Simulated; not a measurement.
# LiF (Griceite): band edges, effective masses and transport

How do electrons and holes move in LiF (Griceite)? Find the band edges, their curvature and the transport coefficients against doping.

Main program and level: unnamed code; DFT LDA, scalar-relativistic, plane waves, PAW.

**1. Set-up**

Symmetry: Fm-3m, No. 225, cubic system. Conventional cell: a = 4.028 Å, b = 4.028 Å, c = 4.028 Å, α = 90.00°, β = 90.00°, γ = 90.00°. Nearest to Li lie 6 F at 2.01 Å. Nearest to F lie 6 Li at 2.01 Å. Farther neighbours and most contacts between anions are not listed.

**2. A first look on a coarse mesh**

A cheap first run: it tells metal from semiconductor and sets the mesh and the occupations of what follows.

The input, input.yaml:

```yaml
crystal:
  lattice:
    - [0.0, 2.014, 2.014]
    - [2.014, 0.0, 2.014]
    - [2.014, 2.014, 0.0]
  atoms:
    - { symbol: Li, position: [0.0, 0.0, 0.0] }
    - { symbol: F, position: [0.5, 0.5, 0.5] }
kpoints:
  mp_grid: { grid: [8, 8, 8] }
hamiltonian:
  xc: lda
scf:
  occupations: { method: gaussian, width: 0.05 }
output:
  forces: true
  stress: true
  eigenvalues: true
```

Started as:

```console
$ dft run input.yaml --threads 4 --pin off --max-ram 16384MiB --backend cpu --events-out ev --progress --plain --runs-dir out
```

Numbers of over 12 decimals in the logs are rounded to 6 here.

Output:

```text
Engine: dft, x86_64-unknown-linux-gnu
Pseudopotentials: kind: paw
Pseudopotential: Li, paw, valence charge 3, recommended cutoff 420 eV (normal), Li.paw
Pseudopotential: F, paw, valence charge 7, recommended cutoff 420 eV (normal), F.paw
Functional definition: SPW92
  exchange = slater_x
  correlation = pw_c
Crystal: 2 atoms, lattice volume = 16.338 Å³
Basis set: ecut = 420 eV, 331 PW (Γ)
Bands: 9, of which v1, the nominal top of the filled ones, is band 5 counted from 1 (4 counted from 0)
Symmetry: 48 space group operations
Space group: Fm-3m (ITA 225), of the structure as read, at distance tolerance 2.5e-5 Å
k-points: 29 of 512
Non-local potential: Li, projectors of the file, l = 0: 3, l = 1: 2, l = 2: 1
Non-local potential: F, projectors of the file, l = 0: 2, l = 1: 2, l = 2: 1
PAW form: soft (Blöchl's): semilocal exchange-correlation on the pseudo side does not see the compensation charge
PAW frozen core: F, regenerated for the run's functional, and the local potential with it (the file was generated under x = pbe(κ = 0.804, μ = 0.219515), c = pbe(β = 0.066725))
PAW one-centre angular grid: Li, 110 points (default); XC on 64 Gauss nodes
PAW one-centre angular grid: F, 110 points (default); XC on 64 Gauss nodes
Initial density: superposition of atomic densities (neutral atoms: chi_scale 0, normalization atom), corrected by the library's trained network
Initial wavefunctions: pseudopotential atomic-orbital guess
Functional: x = slater, c = lda
SCF iter   1: F=—  HF=-998.687054 eV  |F-HF|=—  |Δ(HF+E_count)|=         —  Δρ=2.12e-2  dr2=5.02e-2  ethr=1.77e-3  ⟨swp⟩=4.3  Hψ=1584  notcnv=0
preconditioner: auto → none  [insulator: Δε(μ)=8.616 eV  Ē_g=21.999 eV  σ=0.050 eV  W_gap=1.00  n_scr=0 (ndim 8)  ℏωp=26.0 eV  f_vac=0.000  D(μ)=0.00/eV (n_scr^D=0)  ε∞_Penn≈2.4]
SCF iter   2: F=—  HF=-998.669368 eV  |F-HF|=—  |Δ(HF+E_count)|=   1.77e-2  Δρ=9.94e-3  dr2=6.49e-3  ethr=5.02e-4  ⟨swp⟩=2.9  Hψ=725  notcnv=0
SCF iter   3: F=—  HF=-998.666538 eV  |F-HF|=—  |Δ(HF+E_count)|=   2.83e-3  Δρ=2.03e-3  dr2=3.57e-4  ethr=6.49e-5  ⟨swp⟩=2.6  Hψ=474  notcnv=0
SCF iter   4: F=—  HF=-998.666162 eV  |F-HF|=—  |Δ(HF+E_count)|=   3.76e-4  Δρ=3.35e-4  dr2=6.78e-6  ethr=3.57e-6  ⟨swp⟩=2.0  Hψ=312  notcnv=0
SCF iter   5: F=—  HF=-998.666156 eV  |F-HF|=—  |Δ(HF+E_count)|=   6.03e-6  Δρ=3.86e-5  dr2=2.04e-7  ethr=6.78e-8  ⟨swp⟩=2.0  Hψ=290  notcnv=0
SCF iter   6: F=-998.666156 eV  HF=-998.666156 eV  |F-HF|=1.00e-10  |Δ(HF+E_count)|=   8.36e-8  Δρ=1.21e-6  dr2=1.63e-10  ethr=1.00e-9  ⟨swp⟩=4.6  Hψ=1013  notcnv=0
SCF 1 converged in 6 iterations: F = -998.666156 eV  dr2 = 1.63e-10
  greatest PAW one-centre occupation: 1.000 electrons in one spin orbital (limit 2), on the Li atom at site 0 (counted from 0), in its partial waves of l = 0
SCF converged after 6 iterations
Free energy (F): -998.666156 eV
Harris-Foulkes:  -998.666156 eV  (|F-HF|=1.00e-10)
Internal energy: -998.666156 eV  (E = F + TS)
E sigma→0 (E₀):  -998.666156 eV
Fermi energy:    5.002596 eV
--- Per-component energies (eV) ---
  E_band       = -118.868547
  E_kinetic    = 228.528484
  E_local      = -639.063630  (includes V_loc(G=0)·N_el)
  E_nonlocal   = 42.865132
  E_hartree    = 221.794478
  E_xc         = -89.573001
  E_vxc        = -116.072505  (∫ρ·V_xc dr)
  E_paw        = -206.203358  (= ΣΔE_a)
  E_vpaw       = -78.717438  (= ΣTr[D̂ρ^β])
  E_aug_tail   = 0.002175  (compensation charges beyond the density's cutoff)
  E_ewald      = -557.129686
  E_core_change = 0.113252  (= ΣΔE_core)
  E_smearing   = -0.000000  (= −TS)
  E_closure    = -0.000000  (closes the sum)
  Σ components = -998.666156   (vs F -998.666156, Δ=0.00e0)
--- Forces (eV/Å), atoms counted from 1 ---
  atom   1  Li    -0.00000000     0.00000000    -0.00000000
  atom   2  F      0.00000000     0.00000000     0.00000000
  max |Σ_I F_I| component: 2.71e-29 eV/Å
--- Stress (GPa, compression-positive) ---
       -6.461982       0.000000       0.000000
        0.000000      -6.461982       0.000000
        0.000000      -0.000000      -6.461982
  P = ⅓ Tr σ = -6.4620 GPa (-64.620 kbar)
--- Band table (eV; the first three rows and the last of 29) ---
  k-point 0: bands = ["-39.1193", "-18.9991", "0.5808", "0.5808", "0.5808", "9.4241", "24.0334", "24.0334", "24.0334"]
  k-point 1: bands = ["-39.1092", "-18.9382", "0.1365", "0.5457", "0.5457", "9.8524", "20.7341", "22.4428", "22.4428"]
  k-point 2: bands = ["-39.0848", "-18.7858", "-0.8176", "0.4628", "0.4628", "10.6335", "18.1151", "20.6683", "20.6683"]
  k-point 28: bands = ["-39.0316", "-18.3001", "-1.5658", "-1.5658", "-0.2281", "15.2329", "15.2329", "17.6006", "19.5056"]
```

The job ended after 0.99 s (4 threads of Intel Xeon 6975P-C (Granite Rapids), shared host; peak memory 0.3 GiB).

This step gave:

```yaml
free_energy: -998.6662 eV
pressure: -6.462 GPa
energy_per_atom: -499.3331 eV
volume_per_atom: 8.169 Å³/atom
vbm_k: 0, 0, 0
cbm_k: 0, 0, 0
gap_on_the_ground_state_mesh: 8.843 eV
direct_gap_on_the_ground_state_mesh: 8.843 eV
```

The cell starts stretched (-6.5 GPa), and the mesh shows a gap of 8.84 eV.

**3. Run at the given cell**

The cell keeps its given size, so that the results do not carry the functional's error in volume. Symmetry or small forces leave the ions in place.

input.yaml, the sections that differ from step 2:

```yaml
kpoints:
  mp_grid: { grid: [10, 10, 10] }
scf:
  occupations: { method: gaussian, width: 0.02 }
output:
  forces: true
  stress: true
  eigenvalues: true
  populations: true
# crystal, hamiltonian: as in step 2
```

Output:

```text
[...]
Crystal: 2 atoms, lattice volume = 16.338 Å³
Basis set: ecut = 420 eV, 331 PW (Γ)
Bands: 9, of which v1, the nominal top of the filled ones, is band 5 counted from 1 (4 counted from 0)
Symmetry: 48 space group operations
[...]
k-points: 47 of 1000
[...]
SCF iter   1: F=—  HF=-998.687102 eV  |F-HF|=—  |Δ(HF+E_count)|=         —  Δρ=2.16e-2  dr2=5.21e-2  ethr=1.77e-3  ⟨swp⟩=4.9  Hψ=2637  notcnv=0
[...]
SCF iter   6: F=-998.666306 eV  HF=-998.666306 eV  |F-HF|=1.72e-11  |Δ(HF+E_count)|=   2.53e-8  Δρ=8.02e-7  dr2=5.08e-11  ethr=4.96e-10  ⟨swp⟩=1.5  Hψ=1270  notcnv=0
SCF 1 converged in 6 iterations: F = -998.666306 eV  dr2 = 5.08e-11
[...]
SCF converged after 6 iterations
Free energy (F): -998.666306 eV
[...]
Internal energy: -998.666306 eV  (E = F + TS)
E sigma→0 (E₀):  -998.666306 eV
Fermi energy:    5.002494 eV
[...]
--- Stress (GPa, compression-positive) ---
       -6.459023       0.000000      -0.000000
        0.000000      -6.459023      -0.000000
       -0.000000       0.000000      -6.459023
  P = ⅓ Tr σ = -6.4590 GPa (-64.590 kbar)
--- Band table (eV; the first three rows and the last of 47) ---
[...]
--- Löwdin populations: 2 sites ---
  site symbol       q [e]
     0     Li      2.2285
     1      F      7.7075
  spilling = 0.006402 (of n_electrons = 10.000000)
```

Wall time 0.21 s (4 threads); peak memory 0.32 GiB; 0.47 s of CPU time.

This step gave:

| Property | Result |
| --- | --- |
| free energy | -998.6663 eV |
| pressure | -6.459 GPa |
| energy per atom | -499.3332 eV |

At this level the gap is 8.84 eV on the k-mesh of the self-consistent run, which can miss the band edges.

**4. Band mesh and path**

A mesh of 22×22×22 points at fixed density shows where the extrema lie and feeds the interpolation.

input.yaml, the sections that differ from step 3:

```yaml
kpoints:
  mp_grid: { grid: [10, 10, 10] }
  band_path:
    path:
      - [[0.0, 0.0, 0.0], [0.5, 0.0, 0.5], [0.625, 0.25, 0.625]]
      - [[0.375, 0.375, 0.75], [0.0, 0.0, 0.0], [0.5, 0.5, 0.5], [0.5, 0.25, 0.75], [0.5, 0.0, 0.5]]
    npoints: 8
scf:
  occupations: { method: gaussian, width: 0.01 }
  n_extra_bands: 8
output:
  eigenvalues: true
  boltztrap: { nscf_kmesh: [22, 22, 22] }
checkpoint:
  read: start.run
  write: ck
  compress: false
  write_wavefunctions: false
  write_every: 100000
# crystal, hamiltonian: as in step 3
```

Output:

```text
[...]
Crystal: 2 atoms, lattice volume = 16.338 Å³
Basis set: ecut = 420 eV, 331 PW (Γ)
Bands: 13, of which v1, the nominal top of the filled ones, is band 5 counted from 1 (4 counted from 0)
Symmetry: 48 space group operations
[...]
k-points: 47 of 1000
[...]
Stability of the state it starts from, as read at its close in the unpolarized treatment: not read negative (Ritz values of 1 − χ₀K, real part plus size of imaginary part, from 1.1 to 2.4, by its mixing steps under the symmetry group of the SCF that read it)
[...]
iter 1 solved again at ethr=6.52e-6 eV; its pass at ethr=3.10e-3 eV (dr2=6.52e-4 eV) is discarded
SCF iter   1: F=—  HF=-998.666306 eV  |F-HF|=—  |Δ(HF+E_count)|=         —  Δρ=4.03e-6  dr2=6.44e-10  ethr=6.52e-6  ⟨swp⟩=2.5  Hψ=4435  notcnv=0
eigensolver tolerance schedule: the retry pair's looser diagonalisation over-reported the residual by 1012096.35 of it (diagonalisation noise at an unbounded share of the residual, at the tolerance the schedule requests for it); recorded, not acted on — ethr = c·dr2/N_el stays at c = 1.0e-1
[...]
SCF iter   2: F=—  HF=-998.666306 eV  |F-HF|=—  |Δ(HF+E_count)|=   4.74e-7  Δρ=4.01e-6  dr2=8.62e-10  ethr=6.44e-12  ⟨swp⟩=4.3  Hψ=2167  notcnv=0
SCF iter   3: F=-998.666306 eV  HF=-998.666306 eV  |F-HF|=1.37e-10  |Δ(HF+E_count)|=  2.89e-10  Δρ=1.86e-6  dr2=1.33e-10  ethr=6.44e-12  ⟨swp⟩=1.0  Hψ=1560  notcnv=0
SCF 1 converged in 3 iterations: F = -998.666306 eV  dr2 = 1.33e-10
[...]
NSCF: frozen V_eff on 50 k-points
[...]
SCF converged after 3 iterations
Free energy (F): -998.666306 eV
[...]
Internal energy: -998.666306 eV  (E = F + TS)
E sigma→0 (E₀):  -998.666306 eV
Fermi energy:    5.002467 eV
[...]
--- Band table (eV; the first three rows and the last of 47) ---
  k-point 0: bands = [... 1 lower, -18.9991, 0.5808, 0.5808, 0.5808, 9.4241, 24.0334, 24.0334, 24.0334, ... 4 higher]
  k-point 1: bands = [... 1 lower, -18.9596, 0.2867, 0.5576, 0.5576, 9.7103, 21.4244, 22.8203, 22.8203, ... 4 higher]
  k-point 2: bands = [... 1 lower, -18.8534, -0.4179, 0.4983, 0.4983, 10.3382, 18.9743, 21.3346, 21.3346, ... 4 higher]
  k-point 46: bands = [... 1 lower, -18.2971, -1.8759, -1.2396, -0.2488, 15.1154, 15.4256, 17.6184, 19.5756, ... 4 higher]
```

Run time: 0.5 s. Hardware: 4 threads; peak memory 0.32 GiB.

Electronic bands along the path, in eV, zero at the Fermi level of the run; v1 is the highest filled band, c1 the lowest empty one:

```
    point     v3     v2     v1     c1
        Γ  -4.42  -4.42  -4.42   4.42
  halfway  -5.89  -4.95  -4.95   6.71
        X  -7.53  -5.45  -5.45  10.00
  halfway  -7.39  -5.63  -5.38  10.01
        U  -7.00  -6.03  -5.18   9.67
jump to K  -7.00  -6.03  -5.18   9.67
  halfway  -5.96  -5.21  -4.50   6.36
        Γ  -4.42  -4.42  -4.42   4.42
  halfway  -5.82  -4.54  -4.54   5.63
        L  -7.00  -4.65  -4.65   5.98
  halfway  -6.81  -5.69  -4.91   7.72
        W  -6.57  -6.57  -5.23  10.23
  halfway  -7.26  -5.80  -5.34  10.03
        X  -7.53  -5.45  -5.45  10.00
```

The electronic bands as a text plot (rows in eV):

```
    9.9 |          ++++++++                              ++++++++
    9.1 |         +                                     +
    8.4 |                  +                           +
    7.6 |       ++          ++                        +
    6.9 |     ++              ++                     +
    6.2 |                       +            ++++++++
    5.4 |    +                   ++++      ++
    4.7 |++++                        ++++++
    3.9 |
    3.2 |
    2.5 |
    1.7 |
    1.0 |
    0.2 |
   -0.5 |
   -1.2 |
   -2.0 |
   -2.7 |
   -3.5 |
   -4.2 |**                     *************
   -4.9 |  ********      *************   **  ****************
   -5.7 |     **   ********   *****        **        ***     ****
   -6.4 |       **         *****             ***       ******
   -7.2 |         *********                     *******     *****
         Γ           X  U|K            Γ         L        W     X
```

The path shows a nearly direct (within 0.01 eV) gap of 8.84 eV (valence top between K and Γ, conduction bottom at Γ).

**5. Locating the extrema**

An extremum need not lie on a mesh point. Small steps around each candidate give slope and curvature, and a Newton step moves towards the true extremum.

input.yaml, the sections that differ from step 4:

```yaml
kpoints:
  mp_grid: { grid: [10, 10, 10] }
output:
  eigenvalues: true
  eigenstates:
    kpoints:
      - [0.0, 0.045454545, -0.045454545]
      - [0.0, 0.065136941, -0.02577215]
      - [0.019682396, 0.045454545, -0.02577215]
      - [0.019682396, 0.065136941, -0.045454545]
      - [0.013917555, 0.059372101, -0.017619435]
      - [-0.013917555, 0.059372101, -0.045454545]
      - [0.013917555, 0.073289656, -0.03153699]
      - [-0.013917555, 0.045454545, -0.03153699]
      - [0.027835111, 0.059372101, -0.03153699]
      - [0.0, 0.03153699, -0.03153699]
      - [0.0, 0.02577215, -0.065136941]
      - [-0.019682396, 0.045454545, -0.065136941]
      - [-0.019682396, 0.02577215, -0.045454545]
      - [-0.013917555, 0.03153699, -0.073289656]
      - [0.013917555, 0.03153699, -0.045454545]
      - [-0.013917555, 0.017619435, -0.059372101]
      - [0.013917555, 0.045454545, -0.059372101]
      - [-0.027835111, 0.03153699, -0.059372101]
      - [0.0, 0.059372101, -0.059372101]
# crystal, hamiltonian, scf, checkpoint: as in step 4
```

Output:

```text
[...]
Crystal: 2 atoms, lattice volume = 16.338 Å³
Basis set: ecut = 420 eV, 331 PW (Γ)
Bands: 13, of which v1, the nominal top of the filled ones, is band 5 counted from 1 (4 counted from 0)
Symmetry: 48 space group operations
[...]
k-points: 47 of 1000
[...]
SCF iter   3: F=-998.666306 eV  HF=-998.666306 eV  |F-HF|=1.37e-10  |Δ(HF+E_count)|=  2.89e-10  Δρ=1.86e-6  dr2=1.33e-10  ethr=6.44e-12  ⟨swp⟩=1.0  Hψ=1560  notcnv=0
SCF 1 converged in 3 iterations: F = -998.666306 eV  dr2 = 1.33e-10
[...]
SCF converged after 3 iterations
Free energy (F): -998.666306 eV
[...]
Internal energy: -998.666306 eV  (E = F + TS)
E sigma→0 (E₀):  -998.666306 eV
Fermi energy:    5.002467 eV
[...]
--- Band table (eV; the first three rows and the last of 47) ---
  k-point 0: bands = [... 1 lower, -18.9991, 0.5808, 0.5808, 0.5808, 9.4241, 24.0334, 24.0334, 24.0334, ... 4 higher]
  k-point 1: bands = [... 1 lower, -18.9596, 0.2867, 0.5576, 0.5576, 9.7103, 21.4244, 22.8203, 22.8203, ... 4 higher]
  k-point 2: bands = [... 1 lower, -18.8534, -0.4179, 0.4983, 0.4983, 10.3382, 18.9743, 21.3346, 21.3346, ... 4 higher]
  k-point 46: bands = [... 1 lower, -18.2971, -1.8759, -1.2396, -0.2488, 15.1154, 15.4256, 17.6184, 19.5756, ... 4 higher]
```

It took 0.22 s on 4 threads; peak memory 0.3 GiB.

**6. Search between mesh points**

input.yaml, the sections that differ from step 5:

```yaml
output:
  eigenvalues: true
  eigenstates:
    kpoints:
      - [0.0, 0.051419726, -0.051419726]
      - [0.0, 0.057980525, -0.044858928]
      - [0.006560799, 0.051419726, -0.044858928]
      - [0.006560799, 0.057980525, -0.051419726]
      - [0.004639185, 0.056058911, -0.042141356]
      - [-0.004639185, 0.056058911, -0.051419726]
      - [0.004639185, 0.060698097, -0.046780541]
      - [-0.004639185, 0.051419726, -0.046780541]
      - [0.00927837, 0.056058911, -0.046780541]
      - [0.0, 0.046780541, -0.046780541]
      - [0.0, 0.044858928, -0.057980525]
      - [-0.006560799, 0.051419726, -0.057980525]
      - [-0.006560799, 0.044858928, -0.051419726]
      - [-0.004639185, 0.046780541, -0.060698097]
      - [0.004639185, 0.046780541, -0.051419726]
      - [-0.004639185, 0.042141356, -0.056058911]
      - [0.004639185, 0.051419726, -0.056058911]
      - [-0.00927837, 0.046780541, -0.056058911]
      - [0.0, 0.056058911, -0.056058911]
# crystal, kpoints, hamiltonian, scf, checkpoint: as in step 5
```

Output:

```text
[...]
Crystal: 2 atoms, lattice volume = 16.338 Å³
Basis set: ecut = 420 eV, 331 PW (Γ)
Bands: 13, of which v1, the nominal top of the filled ones, is band 5 counted from 1 (4 counted from 0)
Symmetry: 48 space group operations
[...]
k-points: 47 of 1000
[...]
--- Band table (eV; the first three rows and the last of 47) ---
  k-point 0: bands = [... 1 lower, -18.9991, 0.5808, 0.5808, 0.5808, 9.4241, 24.0334, 24.0334, 24.0334, ... 4 higher]
  k-point 1: bands = [... 1 lower, -18.9596, 0.2867, 0.5576, 0.5576, 9.7103, 21.4244, 22.8203, 22.8203, ... 4 higher]
  k-point 2: bands = [... 1 lower, -18.8534, -0.4179, 0.4983, 0.4983, 10.3382, 18.9743, 21.3346, 21.3346, ... 4 higher]
  k-point 46: bands = [... 1 lower, -18.2971, -1.8759, -1.2396, -0.2488, 15.1154, 15.4256, 17.6184, 19.5756, ... 4 higher]
[key lines of the parts left out:]
SCF converged after 3 iterations
Free energy (F): -998.666306 eV
Fermi energy:    5.002467 eV
```

It took 0.22 s on 4 threads; peak memory 0.31 GiB.

(Part 1 of 2 ends here.)

[Launcher and loader lines and one remark on files are left out of these logs.]

[Logs are printed without paths, hosts, clocks, repeated set-up lines and the standing remarks that a program may print on its own settings, such as how far it seeks lower states.]

[Hosts, paths, dates, database ids (printed as entryN), source tags and the programs' standing remarks are cut or masked in the printed files.]
